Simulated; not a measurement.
## fcc Pd(111) / fcc Ag(111) interface, two mixed layers, 2x2: transmission and 2AR

What does intermixing do to the resistance of the fcc Pd(111) / fcc Ag(111) interface, two mixed layers, 2x2? Experiment: current-perpendicular-to-plane resistances of sputtered multilayers at 4.2 K give 2AR = 0.7 ± 0.15 fΩ m² (J. Bass, CPP magnetoresistance of magnetic multilayers: a critical review, arXiv:1511.07387 (2015), Table 10). Those interfaces are textured, rough and intermixed over some layers.

Method: plane-wave DFT, PBE, PAW files; ballistic transport by layer matching (Landauer), zero bias.

## (1) Starting point

The cell holds 72 atoms: 36 Pd and 36 Ag. Cell: a = 5.640 Å, b = 5.640 Å, c = 41.520 Å, α = 90.0°, β = 90.0°, γ = 120.0°. It derives from Pd and Ag. Regions: Pd, 36 atoms (34 Pd and 2 Ag); Ag, 36 atoms (2 Pd and 34 Ag). The structure's axis is c.

## (2) Transmission: mixed layers, first draw

Sputtered interfaces are intermixed. The two layers next to the interface are filled half and half at random in a 2×2 cell. Energies from -0.06 to 0.06 eV in steps of 0.04 eV are too few for the program's thermal sum, so it prints no conductance; for a metal the transmission near the Fermi level serves, at a fraction of the cost.

input.yaml

```yaml
crystal:
  lattice:
    - [5.6398836867, 0.0, 0.0]
    - [-2.8199418434, 4.8842825471, 0.0]
    - [0.0, 0.0, 41.5198995042]
  atoms:
    - { symbol: Pd, position: [0.0, 0.0, 0.0240848367] }
    - { symbol: Pd, position: [0.0, 0.5, 0.0240848367] }
    - { symbol: Pd, position: [0.5, 0.0, 0.0240848367] }
    - { symbol: Pd, position: [0.5, 0.5, 0.0240848367] }
    - { symbol: Pd, position: [0.1666666667, 0.3333333333, 0.0755430373] }
    - { symbol: Pd, position: [0.1666666667, 0.8333333333, 0.0755430373] }
    - { symbol: Pd, position: [0.6666666667, 0.3333333333, 0.0755430373] }
    - { symbol: Pd, position: [0.6666666667, 0.8333333333, 0.0755430373] }
    - { symbol: Pd, position: [0.3333333333, 0.1666666667, 0.1270012379] }
    - { symbol: Pd, position: [0.3333333333, 0.6666666667, 0.1270012379] }
    - { symbol: Pd, position: [0.8333333333, 0.1666666667, 0.1270012379] }
    - { symbol: Pd, position: [0.8333333333, 0.6666666667, 0.1270012379] }
    - { symbol: Pd, position: [0.0, 0.0, 0.1784594385] }
    - { symbol: Pd, position: [0.0, 0.5, 0.1784594385] }
    - { symbol: Pd, position: [0.5, 0.0, 0.1784594385] }
    - { symbol: Pd, position: [0.5, 0.5, 0.1784594385] }
    - { symbol: Pd, position: [0.1666666667, 0.3333333333, 0.2299176391] }
    - { symbol: Pd, position: [0.1666666667, 0.8333333333, 0.2299176391] }
    - { symbol: Pd, position: [0.6666666667, 0.3333333333, 0.2299176391] }
    - { symbol: Pd, position: [0.6666666667, 0.8333333333, 0.2299176391] }
    - { symbol: Pd, position: [0.3333333333, 0.1666666667, 0.2813758397] }
    - { symbol: Pd, position: [0.3333333333, 0.6666666667, 0.2813758397] }
    - { symbol: Pd, position: [0.8333333333, 0.1666666667, 0.2813758397] }
    - { symbol: Pd, position: [0.8333333333, 0.6666666667, 0.2813758397] }
    - { symbol: Pd, position: [0.0, 0.0, 0.3328340403] }
    - { symbol: Pd, position: [0.0, 0.5, 0.3328340403] }
    - { symbol: Pd, position: [0.5, 0.0, 0.3328340403] }
    - { symbol: Pd, position: [0.5, 0.5, 0.3328340403] }
    - { symbol: Pd, position: [0.1666666667, 0.3333333333, 0.3842922409] }
    - { symbol: Pd, position: [0.1666666667, 0.8333333333, 0.3842922409] }
    - { symbol: Pd, position: [0.6666666667, 0.3333333333, 0.3842922409] }
    - { symbol: Pd, position: [0.6666666667, 0.8333333333, 0.3842922409] }
    - { symbol: Pd, position: [0.3333333333, 0.1666666667, 0.4357504415] }
    - { symbol: Pd, position: [0.3333333333, 0.6666666667, 0.4357504415] }
    - { symbol: Ag, position: [0.8333333333, 0.1666666667, 0.4357504415] }
    - { symbol: Ag, position: [0.8333333333, 0.6666666667, 0.4357504415] }
    - { symbol: Pd, position: [0.0, 0.0, 0.4913059971] }
    - { symbol: Ag, position: [0.0, 0.5, 0.4913059971] }
    - { symbol: Ag, position: [0.5, 0.0, 0.4913059971] }
    - { symbol: Pd, position: [0.5, 0.5, 0.4913059971] }
    - { symbol: Ag, position: [0.1666666667, 0.3333333333, 0.5509589076] }
    - { symbol: Ag, position: [0.1666666667, 0.8333333333, 0.5509589076] }
    - { symbol: Ag, position: [0.6666666667, 0.3333333333, 0.5509589076] }
    - { symbol: Ag, position: [0.6666666667, 0.8333333333, 0.5509589076] }
    - { symbol: Ag, position: [0.3333333333, 0.1666666667, 0.6106118181] }
    - { symbol: Ag, position: [0.3333333333, 0.6666666667, 0.6106118181] }
    - { symbol: Ag, position: [0.8333333333, 0.1666666667, 0.6106118181] }
    - { symbol: Ag, position: [0.8333333333, 0.6666666667, 0.6106118181] }
    - { symbol: Ag, position: [0.0, 0.0, 0.6702647286] }
    - { symbol: Ag, position: [0.0, 0.5, 0.6702647286] }
    - { symbol: Ag, position: [0.5, 0.0, 0.6702647286] }
    - { symbol: Ag, position: [0.5, 0.5, 0.6702647286] }
    - { symbol: Ag, position: [0.1666666667, 0.3333333333, 0.7299176391] }
    - { symbol: Ag, position: [0.1666666667, 0.8333333333, 0.7299176391] }
    - { symbol: Ag, position: [0.6666666667, 0.3333333333, 0.7299176391] }
    - { symbol: Ag, position: [0.6666666667, 0.8333333333, 0.7299176391] }
    - { symbol: Ag, position: [0.3333333333, 0.1666666667, 0.7895705496] }
    - { symbol: Ag, position: [0.3333333333, 0.6666666667, 0.7895705496] }
    - { symbol: Ag, position: [0.8333333333, 0.1666666667, 0.7895705496] }
    - { symbol: Ag, position: [0.8333333333, 0.6666666667, 0.7895705496] }
    - { symbol: Ag, position: [0.0, 0.0, 0.8492234601] }
    - { symbol: Ag, position: [0.0, 0.5, 0.8492234601] }
    - { symbol: Ag, position: [0.5, 0.0, 0.8492234601] }
    - { symbol: Ag, position: [0.5, 0.5, 0.8492234601] }
    - { symbol: Ag, position: [0.1666666667, 0.3333333333, 0.9088763706] }
    - { symbol: Ag, position: [0.1666666667, 0.8333333333, 0.9088763706] }
    - { symbol: Ag, position: [0.6666666667, 0.3333333333, 0.9088763706] }
    - { symbol: Ag, position: [0.6666666667, 0.8333333333, 0.9088763706] }
    - { symbol: Ag, position: [0.3333333333, 0.1666666667, 0.9685292812] }
    - { symbol: Ag, position: [0.3333333333, 0.6666666667, 0.9685292812] }
    - { symbol: Ag, position: [0.8333333333, 0.1666666667, 0.9685292812] }
    - { symbol: Ag, position: [0.8333333333, 0.6666666667, 0.9685292812] }
kpoints:
  mp_grid: { grid: [5, 5, 1] }
hamiltonian:
  xc: pbe
scf:
  occupations: { method: fermi_dirac, width: 0.1 }
output:
  transmission:
    leads: [[12, 16], [52, 56]]
    kmesh: [16, 16]
    e_range: [-0.06, 0.06]
    de: 0.04
  write_potential: true
  write_density: true
  volumetric_format: npy
  elf: true
```

Launch:

```sh
> dft run input.yaml --threads 4 --pin off --max-ram 15360MiB --backend cpu --events-out ev --progress --plain --runs-dir out
```

Numbers of over 12 decimals in the logs are rounded to 6 here.

The log of the run:

```text
Engine: dft, aarch64-unknown-linux-gnu
Pseudopotentials: kind: paw
Pseudopotential: Pd, paw, valence charge 18, recommended cutoff 420 eV (normal), Pd.paw
Pseudopotential: Ag, paw, valence charge 19, recommended cutoff 420 eV (normal), Ag.paw
Functional definition: PBE
  parameter kappa = 0.804
  parameter beta = 0.066725
  exchange = pbe_x(kappa = kappa, mu = beta*pi^2/3)
  correlation = pbe_c(beta = beta)
Crystal: 72 atoms, lattice volume = 1143.740 Å³
Basis set: ecut = 420 eV, 22387 PW (Γ)
Bands: 800, of which v1, the nominal top of the filled ones, is band 666 counted from 1 (665 counted from 0)
Symmetry: 1 space group operations
Space group: P1 (ITA 1), of the structure as read, at distance tolerance 1.0e-4 Å
k-points: 13 of 25 (time reversal used)
Non-local potential: Pd, projectors of the file, l = 0: 2, l = 1: 2, l = 2: 2, l = 3: 1
Non-local potential: Ag, projectors of the file, l = 0: 3, l = 1: 2, l = 2: 2, l = 3: 1
PAW form: soft (Blöchl's): semilocal exchange-correlation on the pseudo side does not see the compensation charge
PAW one-centre angular grid: Pd, 590 points (default); XC on 64 Gauss nodes
PAW one-centre angular grid: Ag, 590 points (default); XC on 64 Gauss nodes
Initial density: superposition of atomic densities (neutral atoms: chi_scale 0, normalization atom), corrected by the library's trained network
Initial wavefunctions: pseudopotential atomic-orbital guess
Functional: x = pbe(κ = 0.804, μ = 0.219515), c = pbe(β = 0.066725)
SCF iter   1: F=—  HF=-524283.768940 eV  |F-HF|=—  |Δ(HF+E_count)|=         —  Δρ=2.14e-2  dr2=6.02e2  ethr=1.77e-3  ⟨swp⟩=5.2  Hψ=35680  notcnv=0  defer=849
preconditioner: auto → Kerker (q_TF=auto, 2.798 Å⁻¹)  [metal: Δε(μ)=0.014 eV  Ē_g=9.762 eV  σ=0.100 eV  W_gap=0.04  n_scr=462 (ndim 8)  ℏωp=30.2 eV  f_vac=0.000  D(μ)=72.60/eV (n_scr^D=662)]
SCF iter   2: F=—  HF=-524282.727337 eV  |F-HF|=—  |Δ(HF+E_count)|=    1.04e0  Δρ=1.04e-2  dr2=2.79e2  ethr=1.77e-3  ⟨swp⟩=1.0  Hψ=11960  notcnv=0  defer=868
SCF iter   3: F=—  HF=-524281.757589 eV  |F-HF|=—  |Δ(HF+E_count)|=   9.70e-1  Δρ=2.96e-3  dr2=2.65e1  ethr=1.77e-3  ⟨swp⟩=1.9  Hψ=9277  notcnv=0  defer=868
SCF iter   4: F=—  HF=-524281.633903 eV  |F-HF|=—  |Δ(HF+E_count)|=   1.24e-1  Δρ=1.53e-3  dr2=2.15e-1  ethr=1.77e-3  ⟨swp⟩=1.0  Hψ=11960  notcnv=0  defer=866
SCF iter   5: F=—  HF=-524281.628677 eV  |F-HF|=—  |Δ(HF+E_count)|=   5.23e-3  Δρ=4.57e-4  dr2=1.87e-1  ethr=1.62e-5  ⟨swp⟩=1.0  Hψ=9163  notcnv=0  defer=1055
SCF iter   6: F=—  HF=-524281.627783 eV  |F-HF|=—  |Δ(HF+E_count)|=   8.94e-4  Δρ=1.79e-4  dr2=5.14e-3  ethr=1.40e-5  ⟨swp⟩=1.0  Hψ=9163  notcnv=0  defer=1055
SCF iter   7: F=—  HF=-524281.627636 eV  |F-HF|=—  |Δ(HF+E_count)|=   1.47e-4  Δρ=7.38e-5  dr2=2.48e-3  ethr=3.86e-7  ⟨swp⟩=1.0  Hψ=9163  notcnv=0  defer=1055
SCF iter   8: F=—  HF=-524281.627591 eV  |F-HF|=—  |Δ(HF+E_count)|=   4.46e-5  Δρ=3.21e-5  dr2=2.76e-4  ethr=1.87e-7  ⟨swp⟩=1.0  Hψ=9163  notcnv=0  defer=1055
SCF iter   9: F=—  HF=-524281.627565 eV  |F-HF|=—  |Δ(HF+E_count)|=   2.57e-5  Δρ=1.39e-5  dr2=5.49e-5  ethr=2.07e-8  ⟨swp⟩=1.0  Hψ=9163  notcnv=0  defer=1055
SCF iter  10: F=—  HF=-524281.629756 eV  |F-HF|=—  |Δ(HF+E_count)|=   2.19e-3  Δρ=6.24e-6  dr2=7.10e-6  ethr=4.12e-9  ⟨swp⟩=1.0  Hψ=9163  notcnv=0  defer=1055
SCF iter  11: F=—  HF=-524281.629756 eV  |F-HF|=—  |Δ(HF+E_count)|=   3.25e-7  Δρ=1.58e-6  dr2=1.61e-6  ethr=5.33e-10  ⟨swp⟩=1.1  Hψ=9166  notcnv=0  defer=1055
SCF iter  12: F=—  HF=-524281.629756 eV  |F-HF|=—  |Δ(HF+E_count)|=   3.09e-8  Δρ=8.80e-7  dr2=1.89e-7  ethr=1.21e-10  ⟨swp⟩=1.0  Hψ=9163  notcnv=0  defer=1055
SCF iter  13: F=-524281.629756 eV  HF=-524281.629756 eV  |F-HF|=6.71e-8  |Δ(HF+E_count)|=   3.43e-9  Δρ=4.67e-7  dr2=6.77e-8  ethr=7.51e-12  ⟨swp⟩=8.5  Hψ=38195  notcnv=0
SCF 1 converged in 13 iterations: F = -524281.629756 eV  dr2 = 6.77e-8
  greatest PAW one-centre occupation: 1.000 electrons in one spin orbital (limit 2), on the Ag atom at site 38 (counted from 0), in its partial waves of l = 0
transmission: 481 of 4810 steps passed
transmission: 962 of 4810 steps passed
[...]
transmission: 4810 of 4810 steps passed
SCF converged after 13 iterations
Free energy (F): -524281.629756 eV
Harris-Foulkes:  -524281.629756 eV  (|F-HF|=6.71e-8)
Internal energy: -524279.359672 eV  (E = F + TS)
E sigma→0 (E₀):  -524280.494714 eV
Entropy (-TS):   -2.270084 eV (-31.529 meV/atom)
Fermi energy:    18.508655 eV
--- Per-component energies (eV) ---
  E_band       = -13369.647520
  E_kinetic    = 37515.529271
  E_local      = -164383.944210  (includes V_loc(G=0)·N_el)
  E_nonlocal   = 10697.021545
  E_hartree    = 72787.468639
  E_xc         = -12746.237676
  E_vxc        = -16100.773501  (∫ρ·V_xc dr)
  E_paw        = -275480.827640  (= ΣΔE_a)
  E_vpaw       = -26672.467997  (= ΣTr[D̂ρ^β])
  E_aug_tail   = 0.019280  (compensation charges beyond the density's cutoff)
  E_ewald      = -192668.388881
  E_smearing   = -2.270084  (= −TS)
  E_closure    = -0.000000  (closes the sum)
  Σ components = -524281.629756   (vs F -524281.629756, Δ=0.00e0)
--- Band table (eV; the first three rows and the last of 13) ---
  k-point 0: bands = [... 662 lower, 18.6135, 18.6214, 18.7928, 18.8016, 18.8042, 18.8203, 18.8536, 18.8680, ... 130 higher]
  k-point 1: bands = [... 662 lower, 18.5078, 18.5262, 18.5405, 18.5575, 18.6217, 18.6322, 18.6369, 18.6881, ... 130 higher]
  k-point 2: bands = [... 662 lower, 18.4181, 18.4498, 18.4699, 18.4791, 18.5065, 18.5088, 18.5243, 18.5270, ... 130 higher]
  k-point 12: bands = [... 662 lower, 18.3833, 18.4271, 18.4472, 18.4620, 18.5135, 18.5275, 18.5445, 18.5869, ... 130 higher]
--- Transmission ---
  basis      : 241 plane waves across, 37 finite elements along
  points     : 130, standing for a mesh of 16 x 16
  energies   : 4 from -0.060000 to 0.060000 eV about the Fermi level, 0.040000 eV apart; the leads are filled to 0.000000 eV, and channels, transmission and decay are at -0.020000 eV
  crystal 0  : Pd4, at the sites [12, 16], period 2.1365 Å, over 17.09 Å; its Hamiltonian steps by up to 15.5 meV
    offset         : up to 0.0000 Å between an atom of the period and one for which it stands
    channels       : 7.312500e0 a spin
    conductance    : none, the energies end too early or step too widely for 300 K: set another output.transmission.e_range or a lower de, or, where they end at an eighth of basis.ecutwfc, a higher one
  crystal 1  : Ag4, at the sites [52, 56], period 2.4768 Å, over 19.81 Å; its Hamiltonian steps by up to 3.3 meV
    offset         : up to 0.0000 Å between an atom of the period and one for which it stands
    channels       : 3.035156e0 a spin
    conductance    : none, the energies end too early or step too widely for 300 K: set another output.transmission.e_range or a lower de, or, where they end at an eighth of basis.ecutwfc, a higher one
  junction   : crystal 0 to crystal 1, 9.18 to 29.77 Å
    transmission   : 1.960353e0 a spin
    conductance    : none, the energies end too early or step too widely for 300 K: set another output.transmission.e_range or a lower de, or, where they end at an eighth of basis.ecutwfc, a higher one
```

It took 42 min on 4 threads of Arm Neoverse V1, shared host; peak memory 9.1 GiB; 2.7 h of CPU time.

The column dr2 measures how far the density is from self-consistency, as an energy; F and HF (Harris–Foulkes) agree once it is small.

This step gave:

```
free energy                                    : -524281.6298 eV
energy at zero smearing                        : -524280.4947 eV
Fermi energy                                   : 18.51 eV
cell area                                      : 27.55 Å²
transmission per spin nearest the Fermi level  : 1.960
open channels per spin nearest the Fermi level : 7.312
open channels per spin, upper lead             : 3.035
step of the lead's potential                   : 15.5 meV
step of the upper lead's potential             : 3.3 meV
```

Per spin. The transmission, zone mean by energy, zero at the Fermi level:

| energy (eV) | transmission, zone mean |
| --- | --- |
| -0.0600 | 2.06 |
| -0.0200 | 1.96 |
| 0.0200 | 1.89 |
| 0.0600 | 1.83 |

Per spin. Table of open channels, zone mean by energy, zero at the Fermi level:

| energy (eV) | lead | upper lead |
| --- | --- | --- |
| -0.0600 | 8.11 | 3.04 |
| -0.0200 | 7.31 | 3.04 |
| 0.0200 | 6.30 | 3.04 |
| 0.0600 | 5.82 | 3.04 |

Transmission over k1 and k2. At -0.0200 eV from the Fermi level (the log's summary may quote the solved energy on the other side of it).

Values, 16 rows by 16 columns:
```
2.29 2.40 2.26 2.19 2.20 2.12 2.05 2.04 2.11 2.06 2.05 2.14 2.81 2.75 2.11 2.07
2.09 2.26 2.37 2.24 2.23 1.59 2.05 2.03 2.12 2.04 2.05 2.12 2.18 2.84 2.09 2.11
2.12 2.19 2.23 2.33 2.28 2.29 2.02 2.00 2.12 2.03 2.04 2.10 2.81 2.84 2.82 2.73
2.79 2.26 2.23 2.27 2.30 2.24 1.27 1.81 2.10 1.99 2.02 2.07 2.83 2.77 2.01 2.76
2.17 2.37 1.83 2.22 2.16 1.44 0.60 0.51 1.25 1.87 1.99 1.73 2.39 2.20 2.18 2.16
1.97 2.06 2.10 2.21 1.35 0.75 0.70 0.68 0.70 0.49 1.16 2.20 2.12 2.07 1.99 1.98
2.12 2.06 2.01 1.99 1.85 0.56 0.75 0.99 0.98 0.68 0.30 1.91 2.03 2.05 2.08 2.12
2.05 2.05 2.03 1.99 1.95 1.14 0.68 0.97 1.00 0.97 0.68 1.14 1.95 1.99 2.03 2.05
2.12 2.12 2.08 2.05 2.03 1.91 0.30 0.68 0.98 0.99 0.75 0.56 1.85 1.99 2.01 2.06
1.97 1.98 1.99 2.07 2.12 2.20 1.16 0.49 0.70 0.68 0.70 0.75 1.35 2.21 2.10 2.06
2.17 2.16 2.18 2.20 2.39 1.73 1.99 1.87 1.25 0.51 0.60 1.44 2.16 2.22 1.83 2.37
2.79 2.76 2.01 2.77 2.83 2.07 2.02 1.99 2.10 1.81 1.27 2.24 2.30 2.27 2.23 2.26
2.12 2.73 2.82 2.84 2.81 2.10 2.04 2.03 2.12 2.00 2.02 2.29 2.28 2.33 2.23 2.19
2.09 2.11 2.09 2.84 2.18 2.12 2.05 2.04 2.12 2.03 2.05 1.59 2.23 2.24 2.37 2.26
2.29 2.07 2.11 2.75 2.81 2.14 2.05 2.06 2.11 2.04 2.05 2.12 2.20 2.19 2.26 2.40
2.40 2.28 2.09 2.14 2.79 2.15 2.05 2.06 2.11 2.06 2.05 2.15 2.79 2.14 2.09 2.28
```
Columns: k1 (b1) from -0.5 to 0.438; rows upwards: k2 (b2) from -0.5 to 0.438.

Open channels over k1 and k2. At -0.0200 eV from the Fermi level (the log's summary may quote the solved energy on the other side of it).

Ten even steps from '0' (4.0) to '9' (12.0):
```
6763333676222222
2675323576220102
2355322355322112
3333531353333202
2322353353223222
2332137873123322
6653338888333566
7775557898755577
6665333888833356
2223321378731233
2222322353353223
3202333353135333
2211223553223553
2201022675323576
6222222676333367
7622322676223226
```
Columns: k1 (b1) from -0.5 to 0.438; rows upwards: k2 (b2) from -0.5 to 0.438.

ELF in the ca plane at fractional y = 0.000, with atoms of Pd and Ag within 0.2 Å of it. It is the smooth field of the valence electrons, not physical close to the nuclei.

Ten even steps from '0' (0.15) to '9' (0.78), each cell a mean:
```
00000000354452000000000000254452000000000000
00000000145531001000000000145531000000000000
10012310011100013210012200011100001221000122
10013420000000024310023310000000002331000233
10012210011100013210012200001100001221000122
00000000145531001000000000035530000000000000
00000000354452000000000000268862000000000000
00000010352352000000000000269962000000000000
00000000255541000000000000147741000000000000
00001100023310011100012100013310000110000111
10013320000000024310023310000000002331000232
10013320000000024310024310000000002321000232
00001100023310012100012100023320000110000111
00000000255541000000000000155552000000000000
00000010352352010000000000352353000000000000
```
Columns run along c (16.0 Å, from fractional 0.24 to 0.63 of the cell), rows up along a (5.6 Å). Atoms in or near the plane, at fractional coordinates: Pd at (0.33, 0.00), Pd at (0.33, 0.50), Pd at (0.49, 0.00), Ag at (0.49, 0.50).

Valence density in the ca plane at fractional y = 0.000, with atoms of Pd and Ag within 0.2 Å of it. It is the smooth field of the valence electrons, not physical close to the nuclei.

Values in e/Å³, 8 rows by 16 columns, each cell a mean:
```
 0  0  0  5  4  0  0  0  0  1  7  1  0  0  0  0
 0  1  1  0  0  1  1  1  1  0  1  0  1  1  0  1
 0  1  0  1  1  1  1  0  1  0  1  0  1  1  0  1
 0  0  0  7  5  0  0  0  0  1 12  2  0  0  0  0
 0  0  0  5  4  0  0  0  0  1  8  1  0  0  0  0
 0  1  1  0  0  1  1  1  1  0  0  0  1  1  0  1
 0  1  0  1  1  1  1  0  1  0  1  0  1  1  0  1
 0  0  0  7  5  0  0  0  0  1 10  2  0  0  0  0
```
Columns run along c (16.0 Å, from fractional 0.24 to 0.63 of the cell), rows up along a (5.6 Å). Atoms in or near the plane, at fractional coordinates: Pd at (0.33, 0.00), Pd at (0.33, 0.50), Pd at (0.49, 0.00), Ag at (0.49, 0.50).

Electrostatic potential energy in the ca plane at fractional y = 0.000, with atoms of Pd and Ag within 0.2 Å of it. With pseudopotentials it is smooth inside the atoms' cores, unlike the true potential.

Values in eV, 8 rows by 16 columns, each cell a mean:
```
 21  19  18 -13  -9  19  19  20  18  11 -22   8  19  19  21  17
 15   6  14  16  17  12   8  13   7  19  14  20  10   9  17   4
 17  10  15  10  12  14  11  15  10  18   8  18  13  12  18   8
 21  20  19 -19 -15  19  20  21  20   9 -20   7  20  20  21  19
 21  19  18 -14  -9  19  19  20  19  12 -15   9  19  19  21  17
 15   6  14  16  17  12   8  14   6  19  14  20  10   9  17   4
 17  10  15  10  12  14  12  16  10  18   6  18  13  12  18   8
 21  20  19 -19 -14  19  20  21  20   8 -27   5  20  20  21  19
```
Columns run along c (16.0 Å, from fractional 0.24 to 0.63 of the cell; values clipped at the 3rd and 97th percentile), rows up along a (5.6 Å). Atoms in or near the plane, at fractional coordinates: Pd at (0.33, 0.00), Pd at (0.33, 0.50), Pd at (0.49, 0.00), Ag at (0.49, 0.50).

Over the solved energies the transmission per spin lies between 1.83 and 2.06, out of 6.89 channels of the lead on average (up to 8.11).

## (3) Resistance: mixed layers, first draw

This step: plane-wave DFT, PBE, PAW files; ballistic transport by layer matching (Landauer), zero bias; specific resistance of one interface, 1/T less the mean of the leads' 1/N.

Numbers from this step:

* area resistance: 0.9947 fΩ m²
* T over the leads' mean channel count: 0.3898
* twice the interface resistance (2AR, or 2AR* for magnets): 1.989 fΩ m²

Twice the interface resistance is 1.99 fΩ m² here, against 0.7 measured.

By hand, with T and the leads' channels N averaged over the energies near the Fermi level: RA = A (h/2e²)(1/T − ½[1/N₁ + 1/N₂]) = 27.55×10⁻²⁰ m² × 12 906 Ω × (1/1.934 − ½[1/6.888 + 1/3.035]) = 0.995 fΩ m².

(Continued in part 2 of 2.)

[Logs are printed without paths, hosts, clocks, repeated set-up lines and the standing remarks that a program may print on its own settings, such as how far it seeks lower states.]

[Hosts, paths, dates, database ids (printed as entryN), source tags and the programs' standing remarks are cut or masked in the printed files.]
